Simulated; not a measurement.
# Magnetic state of Cr2AgS4 from several starts, part 2 of 2

Does Cr2AgS4 prefer parallel or opposed moments?

Plane-wave spin-polarised DFT; first run at LDA with U = 4.55 eV on Cr d; each input names its own settings.

So far, largest site moment (μB): step 2 (run 1 (ferro ++)) 2.98; step 3 (start 2: antiferro +−) 2.91; step 4 (order 3, typed as antiferro q=(1/2,0,1/2) +−+−) 2.96.

### Step 5. Run 4 (antiferro q=(0,1/2,1/2) +−+−)

Level of this step: LDA with U = 4.55 eV on Cr d; plane-wave spin-polarised DFT, collinear, default PAW files, self-consistent single point.

The density is converged from the given moments; the state reached depends on that start.

The shells start from the occupation matrices of the lowest run so far, in the hope that the orders share one orbital state.

The cell is doubled to 14 atoms to hold this order.

This run holds the same structure in another cell (a 11.896 → 5.948 Å, b 3.470 → 6.940 Å, c 8.583 → 7.265 Å, α 90.0 → 61.5°, β 48.0 → 91.6°).

Contents of input.yaml:

```yaml
crystal:
  lattice:
    - [5.94809, 0.0, 0.0]
    - [0.0, 6.939882, 0.0]
    - [-0.205691, 3.469941, 6.37946]
  atoms:
    - { symbol: Cr, position: [0.5, 0.25, 0.0], spin: 3.0 }
    - { symbol: Cr, position: [0.5, 0.75, 0.0], spin: -3.0 }
    - { symbol: Cr, position: [0.0, 0.0, 0.0], spin: 3.0 }
    - { symbol: Cr, position: [0.0, 0.5, 0.0], spin: -3.0 }
    - { symbol: Ag, position: [0.0, 0.75, 0.5] }
    - { symbol: Ag, position: [0.0, 0.25, 0.5] }
    - { symbol: S, position: [0.330076, 0.602977, 0.794046] }
    - { symbol: S, position: [0.330076, 0.102977, 0.794046] }
    - { symbol: S, position: [0.82562, 0.8545095, 0.790981] }
    - { symbol: S, position: [0.82562, 0.3545095, 0.790981] }
    - { symbol: S, position: [0.17438, 0.1454905, 0.209019] }
    - { symbol: S, position: [0.17438, 0.6454905, 0.209019] }
    - { symbol: S, position: [0.669924, 0.897023, 0.205954] }
    - { symbol: S, position: [0.669924, 0.397023, 0.205954] }
magnetization:
  spin_polarized: true
kpoints:
  mp_grid: { grid: [4, 4, 4] }
hamiltonian:
  xc: lda
  hubbard:
    occupation_matrices:
      a0_more:
        matrix:
          - [0.9817, -0.0054, 0.0, -0.006, 0.0]
          - [-0.0054, 0.6874, 0.0, -0.1865, 0.0]
          - [0.0, 0.0, 0.6947, 0.0, 0.1956]
          - [-0.006, -0.1865, 0.0, 0.8547, 0.0]
          - [0.0, 0.0, 0.1956, 0.0, 0.8452]
      a0_less:
        matrix:
          - [0.0632, 0.0025, 0.0, 0.0014, 0.0]
          - [0.0025, 0.1878, 0.0, 0.0854, 0.0]
          - [0.0, 0.0, 0.1924, 0.0, -0.0894]
          - [0.0014, 0.0854, 0.0, 0.1286, 0.0]
          - [0.0, 0.0, -0.0894, 0.0, 0.1352]
      a1_more:
        matrix:
          - [0.9874, 0.0069, 0.0, 0.0063, 0.0]
          - [0.0069, 0.7109, 0.0, -0.1933, 0.0]
          - [0.0, 0.0, 0.6883, 0.0, 0.1872]
          - [0.0063, -0.1933, 0.0, 0.8373, 0.0]
          - [0.0, 0.0, 0.1872, 0.0, 0.8555]
      a1_less:
        matrix:
          - [0.0656, -0.0024, 0.0, -0.0027, 0.0]
          - [-0.0024, 0.1892, 0.0, 0.0924, 0.0]
          - [0.0, 0.0, 0.1886, 0.0, -0.0854]
          - [-0.0027, 0.0924, 0.0, 0.1327, 0.0]
          - [0.0, 0.0, -0.0854, 0.0, 0.1237]
    sites:
      - { site: 0, l: d, u_eff: 4.55, starting_ns: [{ spin: up, occupation_matrix: a0_more }, { spin: down, occupation_matrix: a0_less }] }
      - { site: 1, l: d, u_eff: 4.55, starting_ns: [{ spin: up, occupation_matrix: a0_less }, { spin: down, occupation_matrix: a0_more }] }
      - { site: 2, l: d, u_eff: 4.55, starting_ns: [{ spin: up, occupation_matrix: a1_more }, { spin: down, occupation_matrix: a1_less }] }
      - { site: 3, l: d, u_eff: 4.55, starting_ns: [{ spin: up, occupation_matrix: a1_less }, { spin: down, occupation_matrix: a1_more }] }
    projectors: ortho-atomic
scf:
  occupations: { method: fermi_dirac, width: 0.05 }
  lower_state_search: "off"
checkpoint:
  write: ground.run
  compress: false
  write_wavefunctions: false
  write_every: 100000
```

Started as:

```console
dft run input.yaml --threads 4 --pin off --max-ram 8192MiB --backend cpu --events-out ev --progress --plain --runs-dir out
```

Numbers of over 12 decimals in the logs are rounded to 6 here.

What it wrote:

```text
[...]
Crystal: 14 atoms, lattice volume = 263.338 Å³
Basis set: ecut = 420 eV, 5133 PW (Γ)
Bands: 93, of which v1, the nominal top of the filled ones, is band 71 counted from 1 (70 counted from 0)
Symmetry: 2 space group operations
[...]
k-points: 24 of 64 (time reversal used)
[...]
Starting moments: Σ|m| = 12 μB on 4 of 14 sites
[...]
Free energy (F): -35158.471575 eV
[...]
Internal energy: -35158.410170 eV  (E = F + TS)
E sigma→0 (E₀):  -35158.440872 eV
Entropy (-TS):   -0.061405 eV (-4.386 meV/atom)
Fermi energy:    7.975641 eV
[...]
--- Specified on-site occupations, and those of the state reported ---
  electrons in the specified blocks: 19.1002 specified, 19.0730 found
[...]
Occupation matrices written to <dir>
[key lines of the parts left out:]
SCF converged after 20 iterations
Magnetization: 0.0000 μB (71.0000 up, 71.0000 down)
```

Elapsed: 28 s, on 4 threads of Arm Neoverse V1, shared host; peak memory 1.3 GiB; 1.8 min of CPU time.

The run ends antiferromagnetic, with moments up to 2.92 μB, 15.6 meV an atom above the first run in free energy.

### Step 6. Run 5 (antiferro q=(1/2,1/2,0) +−+−)

The density is converged from the given moments; the state reached depends on that start.

To compare like with like, the orbital state of the lowest run so far is carried over.

This order needs a doubled cell of 14 atoms.

This run holds the same structure in another cell (a 5.948 → 11.896 Å, b 6.940 → 6.886 Å, c 7.265 → 6.383 Å, α 61.5 → 91.6°, β 91.6 → 91.8°, γ 90.0 → 30.3°).

input.yaml, the sections that differ from step 5:

```yaml
crystal:
  lattice:
    - [11.89618, 0.0, 0.0]
    - [5.94809, 3.469941, 0.0]
    - [-0.205691, 0.0, 6.37946]
  atoms:
    - { symbol: Cr, position: [0.0, 0.5, 0.0], spin: 3.0 }
    - { symbol: Cr, position: [0.5, 0.5, 0.0], spin: -3.0 }
    - { symbol: Cr, position: [0.0, 0.0, 0.0], spin: 3.0 }
    - { symbol: Cr, position: [0.5, 0.0, 0.0], spin: -3.0 }
    - { symbol: Ag, position: [0.0, 0.0, 0.5] }
    - { symbol: Ag, position: [0.5, 0.0, 0.5] }
    - { symbol: S, position: [0.165038, 0.0, 0.794046] }
    - { symbol: S, position: [0.665038, 0.0, 0.794046] }
    - { symbol: S, position: [0.16281, 0.5, 0.790981] }
    - { symbol: S, position: [0.66281, 0.5, 0.790981] }
    - { symbol: S, position: [0.83719, 0.5, 0.209019] }
    - { symbol: S, position: [0.33719, 0.5, 0.209019] }
    - { symbol: S, position: [0.334962, 0.0, 0.205954] }
    - { symbol: S, position: [0.834962, 0.0, 0.205954] }
kpoints:
  mp_grid: { grid: [2, 8, 4] }
# magnetization, hamiltonian, scf, checkpoint: as in step 5
```

What it wrote:

```text
[...]
Crystal: 14 atoms, lattice volume = 263.338 Å³
Basis set: ecut = 420 eV, 5177 PW (Γ)
Bands: 93, of which v1, the nominal top of the filled ones, is band 71 counted from 1 (70 counted from 0)
Symmetry: 2 space group operations
[...]
k-points: 36 of 64
[...]
Starting moments: Σ|m| = 12 μB on 4 of 14 sites
[...]
Free energy (F): -35158.423661 eV
[...]
Internal energy: -35158.363727 eV  (E = F + TS)
E sigma→0 (E₀):  -35158.393694 eV
Entropy (-TS):   -0.059934 eV (-4.281 meV/atom)
Fermi energy:    7.992876 eV
[...]
--- Specified on-site occupations, and those of the state reported ---
  electrons in the specified blocks: 19.1002 specified, 19.0686 found
[...]
Occupation matrices written to <dir>
[key lines of the parts left out:]
SCF converged after 23 iterations
Magnetization: 0.0000 μB (71.0000 up, 71.0000 down)
```

The job ended after 39 s (4 threads; peak memory 1.9 GiB).

The run ends antiferromagnetic, with moments up to 2.91 μB, 19.1 meV an atom above the first run in free energy.

### Step 7. Order 6, typed as antiferro q=(0,0,1/2) +−−+

The shells start from the occupation matrices of the lowest run so far, in the hope that the orders share one orbital state.

This order needs a doubled cell of 14 atoms.

This run holds the same structure in another cell (a 11.896 → 5.948 Å, b 6.886 → 3.470 Å, c 6.383 → 12.766 Å, α 91.6 → 90.0°, γ 30.3 → 90.0°).

Contents of input.yaml:

```yaml
crystal:
  lattice:
    - [5.94809, 0.0, 0.0]
    - [0.0, 3.469941, 0.0]
    - [-0.411382, 0.0, 12.75892]
  atoms:
    - { symbol: Cr, position: [0.5, 0.5, 0.0], spin: 3.0 }
    - { symbol: Cr, position: [0.5, 0.5, 0.5], spin: -3.0 }
    - { symbol: Cr, position: [0.0, 0.0, 0.0], spin: -3.0 }
    - { symbol: Cr, position: [0.0, 0.0, 0.5], spin: 3.0 }
    - { symbol: Ag, position: [0.0, 0.0, 0.25] }
    - { symbol: Ag, position: [0.0, 0.0, 0.75] }
    - { symbol: S, position: [0.330076, 0.0, 0.397023] }
    - { symbol: S, position: [0.330076, 0.0, 0.897023] }
    - { symbol: S, position: [0.82562, 0.5, 0.3954905] }
    - { symbol: S, position: [0.82562, 0.5, 0.8954905] }
    - { symbol: S, position: [0.17438, 0.5, 0.1045095] }
    - { symbol: S, position: [0.17438, 0.5, 0.6045095] }
    - { symbol: S, position: [0.669924, 0.0, 0.102977] }
    - { symbol: S, position: [0.669924, 0.0, 0.602977] }
magnetization:
  spin_polarized: true
kpoints:
  mp_grid: { grid: [4, 8, 2] }
hamiltonian:
  xc: lda
  hubbard:
    occupation_matrices:
      a0_more:
        matrix:
          - [0.9817, -0.0054, 0.0, -0.006, 0.0]
          - [-0.0054, 0.6874, 0.0, -0.1865, 0.0]
          - [0.0, 0.0, 0.6947, 0.0, 0.1956]
          - [-0.006, -0.1865, 0.0, 0.8547, 0.0]
          - [0.0, 0.0, 0.1956, 0.0, 0.8452]
      a0_less:
        matrix:
          - [0.0632, 0.0025, 0.0, 0.0014, 0.0]
          - [0.0025, 0.1878, 0.0, 0.0854, 0.0]
          - [0.0, 0.0, 0.1924, 0.0, -0.0894]
          - [0.0014, 0.0854, 0.0, 0.1286, 0.0]
          - [0.0, 0.0, -0.0894, 0.0, 0.1352]
      a1_more:
        matrix:
          - [0.9874, 0.0069, 0.0, 0.0063, 0.0]
          - [0.0069, 0.7109, 0.0, -0.1933, 0.0]
          - [0.0, 0.0, 0.6883, 0.0, 0.1872]
          - [0.0063, -0.1933, 0.0, 0.8373, 0.0]
          - [0.0, 0.0, 0.1872, 0.0, 0.8555]
      a1_less:
        matrix:
          - [0.0656, -0.0024, 0.0, -0.0027, 0.0]
          - [-0.0024, 0.1892, 0.0, 0.0924, 0.0]
          - [0.0, 0.0, 0.1886, 0.0, -0.0854]
          - [-0.0027, 0.0924, 0.0, 0.1327, 0.0]
          - [0.0, 0.0, -0.0854, 0.0, 0.1237]
    sites:
      - { site: 0, l: d, u_eff: 4.55, starting_ns: [{ spin: up, occupation_matrix: a0_more }, { spin: down, occupation_matrix: a0_less }] }
      - { site: 1, l: d, u_eff: 4.55, starting_ns: [{ spin: up, occupation_matrix: a0_less }, { spin: down, occupation_matrix: a0_more }] }
      - { site: 2, l: d, u_eff: 4.55, starting_ns: [{ spin: up, occupation_matrix: a1_less }, { spin: down, occupation_matrix: a1_more }] }
      - { site: 3, l: d, u_eff: 4.55, starting_ns: [{ spin: up, occupation_matrix: a1_more }, { spin: down, occupation_matrix: a1_less }] }
    projectors: ortho-atomic
scf:
  occupations: { method: fermi_dirac, width: 0.05 }
  lower_state_search: "off"
checkpoint:
  write: ground.run
  compress: false
  write_wavefunctions: false
  write_every: 100000
```

What it wrote:

```text
[...]
Crystal: 14 atoms, lattice volume = 263.338 Å³
Basis set: ecut = 420 eV, 5137 PW (Γ)
Bands: 93, of which v1, the nominal top of the filled ones, is band 71 counted from 1 (70 counted from 0)
Symmetry: 4 space group operations
[...]
k-points: 30 of 64
[...]
Starting moments: Σ|m| = 12 μB on 4 of 14 sites
[...]
Free energy (F): -35158.436769 eV
[...]
Internal energy: -35158.377661 eV  (E = F + TS)
E sigma→0 (E₀):  -35158.407215 eV
Entropy (-TS):   -0.059109 eV (-4.222 meV/atom)
Fermi energy:    7.987922 eV
[...]
--- Specified on-site occupations, and those of the state reported ---
  electrons in the specified blocks: 19.1002 specified, 19.0723 found
[...]
Occupation matrices written to <dir>
[key lines of the parts left out:]
SCF converged after 20 iterations
Magnetization: 0.0000 μB (71.0000 up, 71.0000 down)
```

The job ended after 20 s (4 threads; peak memory 1.6 GiB).

The run ends antiferromagnetic, with moments up to 2.91 μB, 18.1 meV an atom above the first run in free energy.

### Step 8. Energies of the orders

Lowest of the starts tried; no proof of the ground state. Ranking, by row:

```
                 typed order        final state  order kept  energy over the lowest (meV an atom)  energy (meV a magnetic atom)  largest moment (μB)  net moment (μB a cell)  atoms
                    ferro ++      ferromagnetic         yes                                     0                             0                2.976                   5.458      7
antiferro q=(1/2,0,1/2) +-+-  antiferromagnetic         yes                                 9.321                         32.62                2.956                       0     14
antiferro q=(0,1/2,1/2) +-+-  antiferromagnetic         yes                                 15.65                         54.77                2.925                       0     14
  antiferro q=(0,0,1/2) +--+  antiferromagnetic         yes                                 18.14                         63.47                 2.91                       0     14
                antiferro +-  antiferromagnetic         yes                                  18.4                          64.4                2.911                    0.08      7
antiferro q=(1/2,1/2,0) +-+-  antiferromagnetic         yes                                 19.07                         66.75                2.911                       0     14
```

### Step 9. Do the couplings give these energies?

Couplings from a run on the lowest state (constrained moments), for some of the shells:

```
 pair  distance (Å)  mean J (meV)  range within the shell (meV)
Cr–Cr          3.44          6.37                             0
Cr–Cr          3.47          6.79                          0.45
Cr–Cr          5.95          1.12                          0.16
Cr–Cr          5.99          1.01                             0
Cr–Cr          6.38         0.159                          0.45
Cr–Cr          6.89        -0.771                          0.29
Cr–Cr          6.94        -0.679                          0.14
Cr–Cr          7.17         0.183                             0
```

With E = −Σ J e·e over ordered pairs, summed pair by pair out to 11.90 Å, the orders cost (meV a magnetic atom):

```
                 typed order  self-consistent  from the couplings
                    ferro ++              0.0                 0.0
antiferro q=(1/2,0,1/2) +-+-             32.6                33.4
antiferro q=(0,1/2,1/2) +-+-             54.8                56.0
  antiferro q=(0,0,1/2) +--+             63.5                63.5
                antiferro +-             64.4                64.8
antiferro q=(1/2,1/2,0) +-+-             66.8                68.2
```

### Step 10. Outcome

```json
{
  "lowest state found": "ferromagnetic (typed ferro ++)",
  "largest site moment in that state": "2.98 μB",
  "net moment a cell in that state": "5.46 μB",
  "next state": "antiferromagnetic, 32.6 meV a magnetic atom higher"
}
```

Of the runs that finished, the ferromagnetic state from the start «ferro ++» lies lowest, with moments up to 2.98 μB, 33 meV a magnetic atom below the next, an antiferromagnetic state. The moments on Cr change by no more than 3 % between the orders, so they keep their size. The couplings rank the orders as the self-consistent runs do; the largest miss is 1.43 meV, on an order at 66.8 meV.

Caveats: Only free energies at a smearing of 0.05 eV are compared; with states at the Fermi level the differences shift at zero width. Only the starts of this study were tried, which is no proof of the ground state: further patterns and wavevectors are not in the ranking. The cell is a computed entry of a database, at its computed volume; whether it is the phase that this substance takes at low temperature was not checked, so the results belong to this structure alone. This state has no gap, for one spin at least. Whether the real crystal is a metal was not checked: correlation or a distortion that this level or cell lacks can open a gap in such compounds, and a U can create order in a metal.

[Logs and program files are shortened in this print: banners, set-up blocks, solver, clock and traceback lines can be left out without a mark of their own.]

[Logs are printed without paths, hosts, clocks, repeated set-up lines and the standing remarks that a program may print on its own settings, such as how far it seeks lower states.]

[Hosts, paths, dates, database ids (printed as entryN), source tags and the programs' standing remarks are cut or masked in the printed files.]

[Where a cell is said to come from a database of computed structures, the database is the Materials Project.]
